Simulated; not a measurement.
**Al (Fm-3m, 1 atom in the cell): from the cell to its phonons**

Wanted: phonon frequencies of Al (Fm-3m, 1 atom in the cell) and what follows from them.

Program: an electronic-structure code. Level of theory: DFT PBEsol, scalar-relativistic, plane waves, PAW. Results are calculated unless marked as measured.

Most raw output is cut from this account.

**1. Set-up**

Symmetry: Fm-3m, No. 225, cubic system. Conventional cell: a = 4.050 Å, b = 4.050 Å, c = 4.050 Å, α = 90.00°, β = 90.00°, γ = 90.00°. Nearest to Al lie 12 Al at 2.86 Å.

**2. Bringing the structure to rest**

The cell and atoms are relaxed, since residual forces and stress would shift the frequencies.

input.yaml reads:

```yaml
crystal:
  lattice:
    - [0.0, 2.024805, 2.024805]
    - [2.024805, 0.0, 2.024805]
    - [2.024805, 2.024805, 0.0]
  atoms:
    - { symbol: Al, position: [0.0, 0.0, 0.0] }
kpoints:
  mp_grid: { grid: [22, 22, 22] }
hamiltonian:
  xc: pbesol
scf:
  occupations: { method: gaussian, width: 0.1 }
output:
  forces: true
  stress: true
  eigenvalues: true
  write_density: true
  write_potential: true
  elf: true
  volumetric_format: npy
relax:
  adjacent_minimum: "off"
  f_tol: 0.005
  max_steps: 80
  cell: { stress_tol: 0.05 }
```

Started as:

```
dft run input.yaml --threads 4 --pin off --max-ram 7168MiB --backend cpu --events-out ev --progress --plain --runs-dir out
```

Wall time 2.9 s (4 threads of Arm Neoverse V1, shared host); peak memory 0.32 GiB; 10 s of CPU time.

Relaxation path:

```csv
step,energy less that of the first step (eV),largest force component (eV/Å),pressure (GPa),volume (Å³)
1,0.0000,0.0000,-1.97,16.60
2,-0.0027,0.0000,0.34,16.12
3,-0.0028,0.0000,-0.01,16.19
4*,-0.0026,0.0000,-0.03,16.19
```

Relaxation steps marked * repeat the geometry before them on a plane-wave basis chosen anew for their cell, so energy and pressure can jump there.

```csv
"conventional cell, symmetrised",before,after,change
a (Å),4.050,4.016,-0.8 %
b (Å),4.050,4.016,-0.8 %
c (Å),4.050,4.016,-0.8 %
volume (Å³/atom),16.60,16.19,-2.5 %
```

Final coordinates:

```
Al
1.0
     0.00000    2.00797    2.00797
     2.00797    0.00000    2.00797
     2.00797    2.00797    0.00000
Al
1
Direct
  0.00000 0.00000 0.00000
```

This step gave:

```yaml
pressure: -0.03001 GPa
volume_per_atom: 16.19 Å³
gap_on_the_k_mesh: 0 eV
```

Electrostatic potential energy in the ac plane of the conventional cell at fractional y = 0.000, with atoms of Al within 0.2 Å of it. With pseudopotentials it is smooth inside the atoms' cores, unlike the true potential.

Values in eV, 14 rows by 14 columns, each cell a mean:
```
  1  -4 -10  -2   6   9  10  10  10   8   4  -7  -9  -1
 -7  -9  -7   2   7   9   9   9   9   8   5  -2  -9  -9
 -8  -5   0   5   7   7   6   6   6   7   7   3  -2  -7
  3   4   6   7   5   2  -2  -3  -1   3   6   7   5   4
  8   8   8   6   0  -7 -10 -10  -9  -5   3   7   8   8
 10  10   8   4  -5  -9  -4  -2  -7  -9  -1   6   9  10
 10  10   8   3  -8  -7   1   4  -2 -10  -3   6   9  10
 10  10   8   4  -7  -9  -1   1  -4 -10  -2   6   9  10
  9   9   8   5  -2  -9  -9  -7  -9  -7   2   7   9   9
  6   6   7   7   3  -2  -7  -8  -5   0   5   7   7   6
 -3  -1   3   6   7   5   4   3   4   6   7   5   2  -2
-10  -9  -5   3   7   8   8   8   8   8   6   0  -7 -10
 -2  -7  -9  -1   6   9  10  10  10   8   4  -5  -9  -4
  4  -2 -10  -3   6   9  10  10  10   8   3  -8  -7   1
```
Columns run along a (4.0 Å; values clipped at the 3rd and 97th percentile), rows up along c (4.0 Å), edges of the conventional cell, whose origin can differ from the input's. Atoms in or near the plane, at fractional coordinates: Al at (0.00, 0.00), Al at (0.50, 0.50).

ELF in the ac plane of the conventional cell at fractional y = 0.000, with atoms of Al within 0.2 Å of it. It is the smooth field of the valence electrons, not physical close to the nuclei.

Ten even steps from '_' (0.07) to '@' (0.62), each cell a mean:
```
____--####++----==**##**..__
__::**@@%%**++==++##%%%%==..
++##@@@@@@%%######%%@@@@%%**
##%%@@@@@@@@####%%@@@@@@%%##
++**##@@@@**--::==%%@@%%##**
--==**%%##::______==%%##++==
::--++##++____::__::####==--
--==**##**..______--####++--
==++##%%%%==..__::**@@%%**++
####%%@@@@%%**++##@@@@@@%%##
##%%@@@@@@%%####%%@@@@@@@@##
::==%%@@%%##**++**##@@@@**--
____==%%##++==--==**%%##::__
::__::####==--::--++##++____
```
Columns run along a (4.0 Å), rows up along c (4.0 Å), edges of the conventional cell, whose origin can differ from the input's. Atoms in or near the plane, at fractional coordinates: Al at (0.00, 0.00), Al at (0.50, 0.50).

Valence density in the ac plane of the conventional cell at fractional y = 0.000, with atoms of Al within 0.2 Å of it. It is the smooth field of the valence electrons, not physical close to the nuclei.

Ten even steps from '0' (0.07 e/Å³) to '9' (0.21 e/Å³), each cell a mean:
```
01597543468840
35898655568974
78998877789998
88899998999988
66789855699866
45688511269754
34687300158753
34688400159754
55689743589865
77899987899887
89999888889999
56998666678985
12697544568851
01587533468730
```
Columns run along a (4.0 Å), rows up along c (4.0 Å), edges of the conventional cell, whose origin can differ from the input's. Atoms in or near the plane, at fractional coordinates: Al at (0.00, 0.00), Al at (0.50, 0.50).

In this step the volume went from 16.60 to 16.19 Å³/atom.

**3. Relaxing to small forces for the phonons**

Phonons need a cell at rest on their own settings, so the relaxation is repeated with tight tolerances on forces and stress, using the mesh and the filling of the phonon run that follows.

input.yaml, the sections that differ from step 2:

```yaml
crystal:
  lattice:
    - [0.0, 2.0079740398, 2.0079740398]
    - [2.0079740398, 0.0, 2.0079740398]
    - [2.0079740398, 2.0079740398, 0.0]
  atoms:
    - { symbol: Al, position: [0.0, 0.0, 0.0] }
kpoints:
  mp_grid: { grid: [24, 24, 24] }
scf:
  occupations: { method: methfessel_paxton, width: 0.2 }
relax:
  adjacent_minimum: "off"
  f_tol: 0.001
  max_steps: 60
  cell: { stress_tol: 0.01 }
# hamiltonian, output: as in step 2
```

Elapsed: 3.4 s, on 4 threads; peak memory 0.34 GiB.

Little changed from the start: no atom moved by 0.005 Å and no cell edge by 0.1 %.

This step gave:

| Quantity | Value |
| --- | --- |
| pressure | -0.001228 GPa |
| volume per atom | 16.16 Å³ |

Valence density in the ac plane of the conventional cell at fractional y = 0.000, with atoms of Al within 0.2 Å of it. It is the smooth field of the valence electrons, not physical close to the nuclei.

Ten even steps from '_' (0.07 e/Å³) to '@' (0.22 e/Å³), each cell a mean:
```
__..++@@##++==--==**%%%%==__
--++%%@@%%**++++++##%%@@##==
##%%@@@@%%%%######%%@@@@@@%%
%%%%%%@@@@@@@@%%@@@@@@@@%%%%
****##%%@@%%++++**@@@@%%##**
==++**%%%%++....::**@@##++==
--==**%%##--____..++%%##++--
--==**%%%%==____..++@@##++==
++++##%%@@##==--++%%@@%%**++
####%%@@@@@@%%##%%@@@@%%%%##
%%@@@@@@@@%%%%%%%%%%@@@@@@@@
++**@@@@%%##******##%%@@%%++
..::**@@##++====++**%%%%++..
__..++%%##++----==**%%##--__
```
Columns run along a (4.0 Å), rows up along c (4.0 Å), edges of the conventional cell, whose origin can differ from the input's. Atoms in or near the plane, at fractional coordinates: Al at (0.00, 0.00), Al at (0.50, 0.50).

Electrostatic potential energy in the ac plane of the conventional cell at fractional y = 0.000, with atoms of Al within 0.2 Å of it. With pseudopotentials it is smooth inside the atoms' cores, unlike the true potential.

Values in eV, 14 rows by 14 columns, each cell a mean:
```
  1  -4 -10  -2   6   9  10  10  10   8   4  -7  -9  -1
 -7  -9  -7   2   7   9   9   9   9   8   5  -2  -9  -9
 -8  -5   0   5   7   7   6   6   6   7   7   3  -2  -7
  3   4   6   7   5   2  -2  -3  -1   3   6   7   5   4
  8   8   8   6   0  -7 -10 -10  -9  -5   3   7   8   8
 10  10   8   4  -5  -9  -4  -2  -7  -9  -1   6   9  10
 10  10   8   3  -8  -7   1   4  -2 -10  -3   6   9  10
 10  10   8   4  -7  -9  -1   1  -4 -10  -2   6   9  10
  9   9   8   5  -2  -9  -9  -7  -9  -7   2   7   9   9
  6   6   7   7   3  -2  -7  -8  -5   0   5   7   7   6
 -3  -1   3   6   7   5   4   3   4   6   7   5   2  -2
-10  -9  -5   3   7   8   8   8   8   8   6   0  -7 -10
 -2  -7  -9  -1   6   9  10  10  10   8   4  -5  -9  -4
  4  -2 -10  -3   6   9  10  10  10   8   3  -8  -7   1
```
Columns run along a (4.0 Å; values clipped at the 3rd and 97th percentile), rows up along c (4.0 Å), edges of the conventional cell, whose origin can differ from the input's. Atoms in or near the plane, at fractional coordinates: Al at (0.00, 0.00), Al at (0.50, 0.50).

ELF in the ac plane of the conventional cell at fractional y = 0.000, with atoms of Al within 0.2 Å of it. It is the smooth field of the valence electrons, not physical close to the nuclei.

Ten even steps from '_' (0.07) to '@' (0.62), each cell a mean:
```
____--####++----==**##**..__
__::**@@%%**++++++##%%%%==..
++##@@@@@@%%######%%@@@@%%**
##%%@@@@@@@@####%%@@@@@@%%##
++**##@@@@**--::==%%@@%%##**
--==**%%##::______==%%##++==
----++##++____::__::####++--
--==**##**..______--####++--
++++##%%%%==..__::**@@%%**++
####%%@@@@%%**++##@@@@@@%%##
##%%@@@@@@%%####%%@@@@@@@@##
::==%%@@%%##**++**##@@@@**--
____==%%##++==--==**%%##::__
::__::####++------++##++____
```
Columns run along a (4.0 Å), rows up along c (4.0 Å), edges of the conventional cell, whose origin can differ from the input's. Atoms in or near the plane, at fractional coordinates: Al at (0.00, 0.00), Al at (0.50, 0.50).

The forces vanish by symmetry and the pressure is -0.001 GPa, within the tolerances set. The cell now holds 16.16 Å³/atom.

**4. Response at finite wavevector**

Stability and thermal properties need the whole zone. Linear response on a 4×4×4 q mesh gives force constants as far as a supercell of that size would.

input.yaml reads:

```yaml
crystal:
  lattice:
    - [0.0, 2.0068279831, 2.0068279831]
    - [2.0068279831, 0.0, 2.0068279831]
    - [2.0068279831, 2.0068279831, 0.0]
  atoms:
    - { symbol: Al, position: [0.0, 0.0, 0.0] }
kpoints:
  mp_grid: { grid: [24, 24, 24] }
hamiltonian:
  xc: pbesol
scf:
  occupations: { method: methfessel_paxton, width: 0.2 }
output:
  eigenvalues: true
phonons:
  method: dfpt
  qmesh: [4, 4, 4]
  temperatures: { t_max: 1000, t_step: 50 }
  qpath:
    path:
      - [[0.0, 0.0, 0.0], [0.5, 0.0, 0.5], [0.625, 0.25, 0.625]]
      - [[0.375, 0.375, 0.75], [0.0, 0.0, 0.0], [0.5, 0.5, 0.5], [0.5, 0.25, 0.75], [0.5, 0.0, 0.5]]
    npoints: 10
```

Elapsed: 93 s, on 4 threads; peak memory 3.1 GiB; 5.5 min of CPU time.

Numbers from this step:

- sum-rule residual before enforcement: 4.06e-6 eV/Å²
- lowest frequency on the path: 0 cm⁻¹
- highest frequency on the path or at a solved wavevector: 328 cm⁻¹
- mean frequency: 213.3 cm⁻¹
- Debye temperature (second moment): 413 K
- logarithmic mean frequency: 202.8 cm⁻¹
- lowest mode on the q mesh (acoustic modes at Γ apart): 114.3 cm⁻¹
- zero-point energy per atom: 39.66 meV
- heat capacity at 300 K: 22.74 J/(mol atoms K)
- vibrational entropy at 300 K: 26.77 J/(mol atoms K)

Frequencies (cm⁻¹) solved at each irreducible wavevector; negative means imaginary. Frequencies by wavevector, by row:

```csv
q in reciprocal lattice units,star,mode 1,mode 2,mode 3
0 0 0,1,0,0,0
0 0 0.25,8,114.3,114.3,224.6
0 0 -0.5,4,142.9,142.9,328
0 0.25 0.25,6,142.2,142.2,240.8
0 0.25 -0.5,24,177.5,223.7,299.3
0 0.25 -0.25,12,159.2,221.5,284.6
0 -0.5 -0.5,3,198.4,198.4,322.4
0.25 -0.5 -0.25,6,221.7,271.1,271.1
```

Interpolated from a 4×4×4 q mesh. The phonon branches at the labelled points (cm⁻¹):

```csv
point,branch 1,branch 2,branch 3
Γ,0,0,0
halfway,142,142,241
X,198,198,322
halfway,196,219,315
U,189,260,293
jump to K,189,260,293
halfway,135,170,248
Γ,0,0,0
halfway,114,114,224
L,143,143,328
halfway,176,221,308
W,222,271,271
halfway,210,224,308
X,198,198,322
```

Tetrahedra on a 28×28×28 mesh, mean over bins of 5 cm-1. Interpolated from a 4×4×4 q mesh. Phonon density of states against wavenumber; read off at these points:

```csv
wavenumber (cm⁻¹),phonon density of states (1/cm⁻¹/cell)
2,0
18,5.0e-5
32,2.3e-4
48,5.3e-4
62,9.6e-4
78,0.00156
98,0.00276
112,0.00416
128,0.00658
142,0.0137
158,0.0175
172,0.0195
188,0.0213
192,0.0220
202,0.0175
218,0.0118
232,0.0101
252,0.00964
268,0.00774
282,0.0119
298,0.0277
312,0.0108
328,8.8e-4
```

Second derivatives of the energy by pair, one row for each kind of neighbour of each atom listed. Each entry sums the pair over the periodic images of the supercell that the q mesh stands for, and in a polar crystal it holds the long-range dipole part too. Force constants by pair, by row:

```csv
atom,neighbour,distance (Å),third of the trace (eV/Å²),along the pair's line (eV/Å²)
Al1,itself,0,4.906,–
Al1,Al,2.838,-0.3909,-1.333
Al1,Al,4.014,-0.0406,-0.1303
Al1,Al,4.916,0.0066,0.0373
Al1,Al,5.676,-0.0357,-0.0709
Al1,Al,6.346,1.00e-4,0.0035
Al1,Al,6.952,0.027,0.027
```

Harmonic thermodynamic functions per atom, from the density of states. Interpolated from a 4×4×4 q mesh. Thermodynamic functions, by row:

```csv
T (K),F_vib (meV/atom),S (J/mol-atom/K),C_V (J/mol-atom/K)
0,39.66,0,0
50,39.53,1.098,3.428
100,37.71,6.341,12.37
200,24.9,17.98,20.39
300,1.48,26.77,22.74
400,-29.88,33.46,23.67
500,-67.42,38.8,24.11
600,-110,43.22,24.36
700,-156.8,46.98,24.51
800,-207.2,50.26,24.61
900,-260.8,53.17,24.68
1000,-317.3,55.77,24.73
```

Harmonic mean-square displacement, third of the trace. Interpolated from a 4×4×4 q mesh. Mean square displacements, by row:

```csv
T (K),Al1 U_eq (Å²)
0,0.00328
100,0.00417
300,0.0091
600,0.01747
```

Symmetry leaves 8 wavevectors to solve. The lowest mode among them, the acoustic zeros apart, lies at q = (0, 0, 0.25) and is real, 114 cm⁻¹.

**5. Outcome**

- space group after relaxation (within 0.01 Å): Fm-3m
- volume per atom: 16.2 Å³
- electronic character: no gap on this mesh
- lowest mode on the q mesh (acoustic modes at Γ apart): 114 cm⁻¹
- highest frequency on the path or at a solved wavevector: 328 cm⁻¹
- zero-point energy per atom: 39.7 meV
- heat capacity at 300 K: 22.7 J/(mol atoms K)
- vibrational entropy at 300 K: 26.8 J/(mol atoms K)
- Debye temperature (second moment): 413 K
- imaginary modes on the 4×4×4 q mesh: none

What this shows: The structure is a minimum as far as tested: no mode is imaginary at the 8 irreducible wavevectors of the 4×4×4 mesh, and the softest away from the acoustic zeros lies at 114 cm⁻¹. With no gap, or one that is small against the smearing, the frequencies hang on the k mesh and the smearing, most of all near Kohn anomalies. A phonon run warned that its eigensolver left some bands unconverged in a pass. These are harmonic frequencies at zero temperature: anharmonic shifts, linewidths and thermal expansion are left out.

[Logs are printed without paths, hosts, clocks, repeated set-up lines and the standing remarks that a program may print on its own settings, such as how far it seeks lower states.]

[Hosts, paths, dates, database ids (printed as entryN), source tags and the programs' standing remarks are cut or masked in the printed files.]
